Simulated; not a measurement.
# Direct or indirect: NaH (Fm-3m)

```
CELL_PARAMETERS angstrom
0.00000 2.44000 2.44000
2.44000 0.00000 2.44000
2.44000 2.44000 0.00000
ATOMIC_POSITIONS crystal
Na 0.00000 0.00000 0.00000
H 0.50000 0.50000 0.50000
```

Method: PBE, independent particles, without spin-orbit coupling, line width 0.1 eV (Gaussian). The band structure gives a fundamental gap of 3.71 eV. The spectrum of vertical transitions near the edge:

```
E (eV)  Im ε, E ∥ xyz
  3.24           0.00
  3.36           0.00
  3.48           0.00
  3.60           0.00
  3.72           0.00
  3.84           0.00
  3.96           0.00
  4.08           0.00
  4.20           0.00
  4.32           0.00
  4.44           0.10
  4.56           1.31
  4.68           3.84
  4.80           6.41
  4.92           8.36
  5.04           9.59
  5.16          10.78
  5.28          12.50
  5.40          12.71
  5.52          10.68
  5.64           8.71
  5.76           6.97
  5.88           5.06
```

Is the gap direct or indirect, and about where do vertical transitions set in?

Indirect, by the band path, whose least direct gap is 4.56 eV. The curves fit this: they stay near zero above 3.71 eV and rise only from about 4.6 eV, though a forbidden direct transition would look alike. Lines are broadened by 0.1 eV, which spreads the edge, and phonons, which would give weak absorption from the fundamental gap up, are left out.

Wall times of the underlying runs (PBE, NaH, 2 atoms, k-mesh 8×8×8, cutoff 420 eV), all on 2 threads of Arm Neoverse V1, shared host:

| run | dense mesh | wall time |
| --- | --- | --- |
| SCF and bands | – | 0.81 s |
| SCF and optical response | 11×11×11 | 6.8 s |

[Logs are printed without paths, hosts, clocks, repeated set-up lines and the standing remarks that a program may print on its own settings, such as how far it seeks lower states.]
